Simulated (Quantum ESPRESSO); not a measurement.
# NaFeAs: parallel and opposed starts

Does NaFeAs prefer parallel or opposed moments, or none?

Calculated with Quantum ESPRESSO 7.5; LDA; plane waves with GBRV 1.5 LDA potentials, no spin-orbit coupling.

**1. Starting point**

Symmetry: P4/nmm, No. 129, tetragonal system. The conventional cell has a = 3.877 Å, b = 3.877 Å, c = 7.322 Å, α = 90.00°, β = 90.00°, γ = 90.00°. Nearest to Na lie 5 As at 2.94 to 3.14 Å and 4 Fe at 3.26 Å. Fe has 4 As at 2.49 Å and 4 Fe at 2.74 Å and 4 Na at 3.26 Å nearest. Nearest to As lie 4 Fe at 2.49 Å and 5 Na at 2.94 to 3.14 Å. Farther neighbours are not listed.

The cell comes from Materials Project 2023-11-01, a database of computed structures, and need not be the stable phase.

**2. Start 1: ferro ++**

The signs are those of the starting moments on the seeded atoms, the atoms that are given a moment.

pw.in

```
&CONTROL
  calculation = 'scf'
  prefix = 'pwscf'
  outdir = './tmp'
  pseudo_dir = './pseudo'
  disk_io = 'nowf'
/
&SYSTEM
  ibrav = 0
  celldm(1) = 8
  nat = 6
  ntyp = 3
  ecutwfc = 40
  ecutrho = 280
  nbnd = 43
  occupations = 'smearing'
  smearing = 'fd'
  degauss = 0.00734986
  nspin = 2
  starting_magnetization(1) = 0
  starting_magnetization(2) = 0.175
  starting_magnetization(3) = 0
/
&ELECTRONS
  conv_thr = 1.2d-08
  electron_maxstep = 150
  mixing_beta = 0.3
/
ATOMIC_SPECIES
Na     22.9898 na_lda_v1.5.uspp.F.UPF
Fe     55.8450 fe_lda_v1.5.uspp.F.UPF
As     74.9216 as_lda_v1.uspp.F.UPF
CELL_PARAMETERS alat
   0.9157536549487    0.0000000000000    0.0000000000000
   0.0000000000000    0.9157536549487    0.0000000000000
   0.0000000000000    0.0000000000000    1.7296111017104
ATOMIC_POSITIONS crystal
Na      0.0000000000    0.5000000000    0.3571843000
Na      0.5000000000    0.0000000000    0.6428157000
Fe      0.0000000000    0.0000000000    0.0000000000
Fe      0.5000000000    0.5000000000    0.0000000000
As      0.5000000000    0.0000000000    0.2137191700
As      0.0000000000    0.5000000000    0.7862808300
K_POINTS automatic
8 8 4 0 0 0
```

Started as:

```console
> OMP_NUM_THREADS=1 mpirun -n 4 pw.x -nk 4 -in pw.in > pw.out
```

What it wrote:

```text
Program PWSCF v.7.5 starts

     Message from routine setup:
     using ibrav=0 with symmetry is DISCOURAGED, use correct ibrav instead

     K-points division:     npool     =       4
     Subspace diagonalization in iterative solution of the eigenvalue problem:

     G-vector sticks info
     --------------------
     sticks:   dense  smooth     PW     G-vecs:    dense   smooth      PW
     Sum        1201     673    213                58881    25375    4251

     Using Slab Decomposition

     bravais-lattice index     =            0
     lattice parameter (alat)  =       8.0000  a.u.
     unit-cell volume          =     742.6356 (a.u.)^3
     number of atoms/cell      =            6
     number of atomic types    =            3
     number of electrons       =        60.00
     number of Kohn-Sham states=           43
     kinetic-energy cutoff     =      40.0000  Ry
     charge density cutoff     =     280.0000  Ry
     scf convergence threshold =      1.2E-08
     mixing beta               =       0.3000
     number of iterations used =            8  plain     mixing
     Exchange-correlation= SLA  PZ   NOGX NOGC
                           (   1   1   0   0   0   0   0)

     celldm(1)=   8.000000  celldm(2)=   0.000000  celldm(3)=   0.000000
     celldm(4)=   0.000000  celldm(5)=   0.000000  celldm(6)=   0.000000

     crystal axes: (cart. coord. in units of alat)
               a(1) = (   0.915754   0.000000   0.000000 )
               a(2) = (   0.000000   0.915754   0.000000 )
               a(3) = (   0.000000   0.000000   1.729611 )

     reciprocal axes: (cart. coord. in units 2 pi/alat)
               b(1) = (  1.091997  0.000000  0.000000 )
               b(2) = (  0.000000  1.091997  0.000000 )
               b(3) = (  0.000000  0.000000  0.578165 )

     PseudoPot. # 1 for Na read from file:
     na_lda_v1.5.uspp.F.UPF
     Pseudo is Ultrasoft, Zval =  9.0
     Generated by new atomic code, or converted to UPF format
     Using radial grid of  819 points,  5 beta functions with:
                l(1) =   0
                l(2) =   0
                l(3) =   1
                l(4) =   1
                l(5) =   2
     Q(r) pseudized with  8 coefficients,  rinner =    1.250   1.250   1.250
                                                       1.250   1.250

     PseudoPot. # 2 for Fe read from file:
     fe_lda_v1.5.uspp.F.UPF
     Pseudo is Ultrasoft + core correction, Zval = 16.0
     Generated by new atomic code, or converted to UPF format
     Using radial grid of  861 points,  6 beta functions with:
                l(1) =   0
                l(2) =   0
                l(3) =   1
                l(4) =   1
                l(5) =   2
                l(6) =   2
     Q(r) pseudized with  8 coefficients,  rinner =    1.000   1.000   1.000
                                                       1.000   1.000

     PseudoPot. # 3 for As read from file:
     as_lda_v1.uspp.F.UPF
     Pseudo is Ultrasoft + core correction, Zval =  5.0
     Generated by new atomic code, or converted to UPF format
     Using radial grid of  875 points,  6 beta functions with:
                l(1) =   0
                l(2) =   0
                l(3) =   1
                l(4) =   1
                l(5) =   2
                l(6) =   2
     Q(r) pseudized with  8 coefficients,  rinner =    1.300   1.300   1.300
                                                       1.300   1.300

     atomic species   valence    mass     pseudopotential
     Na                9.00    22.98980     Na( 1.00)
     Fe               16.00    55.84500     Fe( 1.00)
     As                5.00    74.92160     As( 1.00)

     Starting magnetic structure
     atomic species   magnetization
     Na              0.000
     Fe              0.175
     As              0.000

     16 Sym. Ops., with inversion, found ( 8 have fractional translation)

   Cartesian axes

     site n.     atom                  positions (alat units)
         1        Na     tau(   1) = (   0.0000000   0.4578768   0.6177899  )
         2        Na     tau(   2) = (   0.4578768   0.0000000   1.1118212  )
         3        Fe     tau(   3) = (   0.0000000   0.0000000   0.0000000  )
         4        Fe     tau(   4) = (   0.4578768   0.4578768   0.0000000  )
         5        As     tau(   5) = (   0.4578768   0.0000000   0.3696510  )
         6        As     tau(   6) = (   0.0000000   0.4578768   1.3599601  )

     number of k points=    45  Fermi-Dirac smearing, width (Ry)=  0.0073
                       cart. coord. in units 2pi/alat
        k(    1) = (   0.0000000   0.0000000   0.0000000), wk =   0.0039062
        k(    2) = (   0.0000000   0.0000000   0.1445412), wk =   0.0078125
        k(    3) = (   0.0000000   0.0000000  -0.2890823), wk =   0.0039062
        k(    4) = (   0.0000000   0.1364996   0.0000000), wk =   0.0156250
        k(    5) = (   0.0000000   0.1364996   0.1445412), wk =   0.0312500
        [... 40 further k-points ...]

     Dense  grid:    58881 G-vectors     FFT dimensions: (  40,  40,  75)

     Smooth grid:    25375 G-vectors     FFT dimensions: (  30,  30,  60)

     Check: negative core charge=   -0.000017
     Generating pointlists ...
     new r_m :   0.2860 (alat units)  2.2884 (a.u.) for type    1
     new r_m :   0.2427 (alat units)  1.9419 (a.u.) for type    2
     new r_m :   0.2427 (alat units)  1.9419 (a.u.) for type    3

     Initial potential from superposition of free atoms

     starting charge      57.9885, renormalised to      60.0000
     Starting wfcs are   44 randomized atomic wfcs

     Self-consistent Calculation

     iteration #  1     ecut=    40.00 Ry     beta= 0.30
     Davidson diagonalization with overlap
     ethr =  1.00E-02,  avg # of iterations =  4.9

     total energy              =    -768.30581731 Ry
     estimated scf accuracy    <       7.37227784 Ry

     total magnetization       =     1.79 Bohr mag/cell
     absolute magnetization    =     2.64 Bohr mag/cell

     iteration #  2     ecut=    40.00 Ry     beta= 0.30
     Davidson diagonalization with overlap
     ethr =  1.00E-02,  avg # of iterations =  2.8

     total energy              =    -767.44954125 Ry
     estimated scf accuracy    <      36.89437613 Ry

     total magnetization       =     1.37 Bohr mag/cell
     absolute magnetization    =     1.82 Bohr mag/cell

     iteration #  3     ecut=    40.00 Ry     beta= 0.30
     Davidson diagonalization with overlap
     ethr =  1.00E-02,  avg # of iterations =  2.1

     total energy              =    -770.49691378 Ry
     estimated scf accuracy    <       0.51361463 Ry

     total magnetization       =     3.23 Bohr mag/cell
     absolute magnetization    =     3.70 Bohr mag/cell

     [... further iterations left out ...]

     iteration # 16     ecut=    40.00 Ry     beta= 0.30
     Davidson diagonalization with overlap
     ethr =  5.90E-09,  avg # of iterations =  3.1

     total energy              =    -770.58208134 Ry
     estimated scf accuracy    <       0.00000256 Ry

     total magnetization       =     4.49 Bohr mag/cell
     absolute magnetization    =     4.83 Bohr mag/cell

     iteration # 17     ecut=    40.00 Ry     beta= 0.30
     Davidson diagonalization with overlap
     ethr =  4.27E-09,  avg # of iterations =  2.8

     total energy              =    -770.58209151 Ry
     estimated scf accuracy    <       0.00000027 Ry

     total magnetization       =     4.46 Bohr mag/cell
     absolute magnetization    =     4.80 Bohr mag/cell

     iteration # 18     ecut=    40.00 Ry     beta= 0.30
     Davidson diagonalization with overlap
     ethr =  4.42E-10,  avg # of iterations =  4.5

     total energy              =    -770.58209205 Ry
     estimated scf accuracy    <       0.00000005 Ry

     total magnetization       =     4.46 Bohr mag/cell
     absolute magnetization    =     4.80 Bohr mag/cell

     iteration # 19     ecut=    40.00 Ry     beta= 0.30
     Davidson diagonalization with overlap
     ethr =  8.57E-11,  avg # of iterations =  3.1

     Magnetic moment per site  (integrated on atomic sphere of radius R)
     atom   1 (R=0.286)  charge=  8.2839  magn=  0.0098
     atom   2 (R=0.286)  charge=  8.2839  magn=  0.0098
     atom   3 (R=0.243)  charge= 14.3707  magn=  2.2003
     atom   4 (R=0.243)  charge= 14.3707  magn=  2.2003
     atom   5 (R=0.243)  charge=  2.8220  magn= -0.0460
     atom   6 (R=0.243)  charge=  2.8220  magn= -0.0460

     End of self-consistent calculation

     [... lines left out ...]
     the Fermi energy is     7.7515 ev

!    total energy              =    -770.58209215 Ry
     estimated scf accuracy    <          2.4E-09 Ry
     smearing contrib. (-TS)   =      -0.01145919 Ry
     internal energy E=F+TS    =    -770.57063296 Ry

     The total energy is F=E-TS. E is the sum of the following terms:
     one-electron contribution =    -620.64424965 Ry
     hartree contribution      =     327.99293464 Ry
     xc contribution           =    -147.82643021 Ry
     ewald contribution        =    -330.09288774 Ry

     total magnetization       =     4.47 Bohr mag/cell
     absolute magnetization    =     4.81 Bohr mag/cell

     convergence has been achieved in  19 iterations

=------------------------------------------------------------------------------=
   JOB DONE.
=------------------------------------------------------------------------------=
```

Run time: 72 s. Hardware: 4 MPI ranks of Intel Xeon Platinum 8488C (Sapphire Rapids), shared host; peak memory 0.8 GiB; 4.8 min of CPU time.

Spin moment in the atom's sphere by atom:

```tsv
atom	spin moment in the atom's sphere (μB)
Na1	0.01
Na2	0.01
Fe3	2.20
Fe4	2.20
As5	-0.05
As6	-0.05
```

Numbers from this step:

```
smearing term TS       : 0.1559 eV
magnetization          : 4.467 μB
absolute magnetization : 4.808 μB
final state            : ferromagnetic
```

(Continued in part 2 of 2.)

[Logs and program files are shortened in this print: banners, set-up blocks, solver, clock and traceback lines can be left out without a mark of their own.]

[Logs are printed without paths, hosts, clocks, repeated set-up lines and the standing remarks that a program may print on its own settings, such as how far it seeks lower states.]

[Hosts, paths, dates, database ids (printed as entryN), source tags and the programs' standing remarks are cut or masked in the printed files.]

[Where a cell is said to come from a database of computed structures, the database is the Materials Project.]
